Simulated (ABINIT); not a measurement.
# CaF2 (Fluorite): G0W0 in ABINIT against the bands in the self-energy

How does the gap of CaF2 (Fluorite) converge in the bands in the self-energy?

Method: PBE and many-body steps on it, plane waves, in ABINIT 10.8.3.

Report form: the programs' logs are mostly left out.

**1. Starting point**

Symmetry: Fm-3m, No. 225, cubic system. The conventional cell has a = 5.462 Å, b = 5.462 Å, c = 5.462 Å, α = 90.00°, β = 90.00°, γ = 90.00°. Nearest to Ca lie 8 F at 2.37 Å. Nearest to F lie 4 Ca at 2.37 Å. Farther neighbours and most contacts between anions are not listed.

The cell and positions come from the Crystallography Open Database and are kept as given unless a step says otherwise.

**2. Screening, 4×4×4 mesh, 273 bands, screening to 272.1 eV**

This step: ABINIT 10.8.3; RPA screening on PBE, plane waves, norm-conserving pseudopotentials.

The RPA dielectric matrix is built and inverted for each q.

The input, run.abi:

```
acell 3*1.0 Angstrom
rprim 
  0.000000000000 2.731000000000 2.731000000000
  2.731000000000 0.000000000000 2.731000000000
  2.731000000000 2.731000000000 -0.000000000000
ntypat 2
znucl 20 9
natom 3
typat 1 2 2
xred 
  0.000000000000 0.000000000000 0.000000000000
  0.250000000000 0.250000000000 0.250000000000
  0.750000000000 0.750000000000 0.750000000000
pp_dirpath "pseudos"
pseudos "Ca.upf, F.upf"
ecut 36
ngkpt 4 4 4
nshiftk 1
shiftk 0 0 0
kptopt 1
chksymbreak 0
istwfk *1
occopt 1
irdwfk 1
optdriver 3
nband 273
ecuteps 10
inclvkb 2
awtr 1
symchi 1
indata_prefix "in"
outdata_prefix "out"
tmpdata_prefix "tmp"
```

Command:

```sh
OMP_NUM_THREADS=1 mpirun -n 8 abinit run.abi > log
```

Run time: 53 s. Hardware: 8 MPI ranks of Arm Neoverse V2, shared host; peak memory 2.1 GiB.

Numbers from this step:

- ε∞ with local fields, on this mesh, along the program's q direction: 2.177
- the same without local fields: 2.366
- plasma frequency: 28.50 eV
- plane waves in the screening matrix: 411

Local fields lower ε∞ by 8 %. On a Γ-centred mesh this coarse the value itself is usually too large, while a short band sum pulls it down.

**3. 20 bands**

This step: G0W0 on PBE, plane waves, norm-conserving pseudopotentials.

Changes to run.abi since step 2:

```diff
@@ -24,8 +24,17 @@
 irdwfk 1
-optdriver 3
-nband 273
+optdriver 4
+nband 20
+gwcalctyp 0
+ecutsigx 36
+symsigma 1
+nkptgw 2
+kptgw 
+  0.5000000000 0.5000000000 0.0000000000
+  0.0000000000 0.0000000000 0.0000000000
+bdgw 
+  10 14
+  10 15
 ecuteps 10
-inclvkb 2
-awtr 1
-symchi 1
+irdscr 1
+ppmodel 1
 indata_prefix "in"
```

Elapsed: 4.5 s, on 8 MPI ranks; peak memory 1.6 GiB.

Numbers from this step:

| Property | Result |
| --- | --- |
| G0W0 gap on the points computed | 10.05 eV |
| starting gap on the mesh | 7.332 eV |
| k of the valence top | 0.5, 0.5, 0 |
| k of the conduction bottom | 0, 0, 0 |
| Z at the valence top | 0.823 |
| Z at the conduction bottom | 0.903 |
| least direct G0W0 gap on the computed points | 10.39 eV |

**4. 35 bands**

Changes to run.abi since step 3:

```diff
@@ -25,3 +25,3 @@
 optdriver 4
-nband 20
+nband 35
 gwcalctyp 0
```

The job ended after 5.9 s (8 MPI ranks; peak memory 1.6 GiB).

Numbers from this step:

| Quantity | Value |
| --- | --- |
| G0W0 gap on the points computed | 9.851 eV |
| starting gap on the mesh | 7.332 eV |
| k of the valence top | 0.5, 0.5, 0 |
| k of the conduction bottom | 0, 0, 0 |
| Z at the valence top | 0.818 |
| Z at the conduction bottom | 0.893 |
| least direct G0W0 gap on the computed points | 10.20 eV |

**5. 78 bands**

The self-energy is evaluated for the states that the input lists, and the levels follow from it, in one-shot runs by the linearised quasiparticle equation.

Changes to run.abi since step 4:

```diff
@@ -25,3 +25,3 @@
 optdriver 4
-nband 35
+nband 78
 gwcalctyp 0
```

It took 9.6 s on 8 MPI ranks; peak memory 1.7 GiB.

Numbers from this step:

```
G0W0 gap on the points computed              : 10.10 eV
starting gap on the mesh                     : 7.332 eV
k of the valence top                         : 0.5, 0.5, 0
k of the conduction bottom                   : 0, 0, 0
least direct G0W0 gap on the computed points : 10.43 eV
```

The gap on the mesh goes from 7.33 eV to 10.10 eV, a correction of +2.77 eV.

**6. 165 bands**

Changes to run.abi since step 5:

```diff
@@ -25,3 +25,3 @@
 optdriver 4
-nband 78
+nband 165
 gwcalctyp 0
```

The job ended after 18 s (8 MPI ranks; peak memory 2 GiB; 2.3 min of CPU time).

Numbers from this step:

- G0W0 gap on the points computed: 10.32 eV
- starting gap on the mesh: 7.332 eV
- k of the valence top: 0.5, 0.5, 0
- k of the conduction bottom: 0, 0, 0
- least direct G0W0 gap on the computed points: 10.64 eV

Against the run before, the gap moves by +0.215 eV.

**7. 273 bands**

Changes to run.abi since step 6:

```diff
@@ -25,3 +25,3 @@
 optdriver 4
-nband 165
+nband 273
 gwcalctyp 0
```

It took 28 s on 8 MPI ranks; peak memory 2.4 GiB.

Numbers from this step:

```
G0W0 gap on the points computed              : 10.41 eV
starting gap on the mesh                     : 7.332 eV
k of the valence top                         : 0.5, 0.5, 0
k of the conduction bottom                   : 0, 0, 0
least direct G0W0 gap on the computed points : 10.73 eV
```

Against the run before, the gap moves by +0.092 eV.

**8. Side by side**

Times are wall times on 8 MPI ranks of Arm Neoverse V2, shared host, good to a factor of about two. A run's time includes the screening step that it read.

```tsv
run	mesh	bands	screening cutoff (eV)	DFT gap (eV)	gap on the mesh (eV)	direct (eV)	ε∞ used	time
20 bands	4×4×4	20	272.1	7.332	10.051	10.387	2.18	57 s
35 bands	4×4×4	35	272.1	7.332	9.851	10.200	2.18	59 s
78 bands	4×4×4	78	272.1	7.332	10.104	10.435	2.18	62 s
165 bands	4×4×4	165	272.1	7.332	10.319	10.642	2.18	70 s
273 bands	4×4×4	273	272.1	7.332	10.411	10.730	2.18	81 s
```

**9. What came out**

- 20 bands: 10.051 eV
- 35 bands: 9.851 eV
- 78 bands: 10.104 eV
- 165 bands: 10.319 eV
- 273 bands: 10.411 eV
- known limits: not at the basis limit; coarse k mesh

In words: The setting moved: bands in the self-energy. From 20 bands to 273 bands the gap moves by +0.36 eV, not steadily: it passes through 9.85 eV. The last step still moves it by +0.092 eV. Bands and screening cutoff are coupled, so a series along one setting does not show full convergence. Bands and cutoff are finite, so the gap is not at the basis limit. The miss can reach some tenths of an eV and take either sign; the mesh is an error of its own. In the G0W0 runs levels were corrected at 2 k points alone, so a gap called «on the mesh» is the least over those, and an edge elsewhere would be missed. The 4×4×4 mesh is coarse for this cell, which bears on the long-range parts of exchange and screening.

[Paths, hosts, dates, memory and timing lines, banners, echoed tables and standing remarks are left out of the program output.]

[Logs are printed without paths, hosts, clocks, repeated set-up lines and the standing remarks that a program may print on its own settings, such as how far it seeks lower states.]

[Runs of the session that timed out or met a known fault of the program may be left out.]

[Hosts, paths, dates, database ids (printed as entryN), source tags and the programs' standing remarks are cut or masked in the printed files.]

[G0W0 gaps are taken among the corrected bands and points alone; a level outside them can change the order at an edge.]

[Where the unnamed code stands beside ABINIT at settings called matched, ABINIT's density can come from a denser mesh and the files from another edition; pairs whose starting gaps differed by over 0.03 eV were left out, so agreement reads better than it is.]
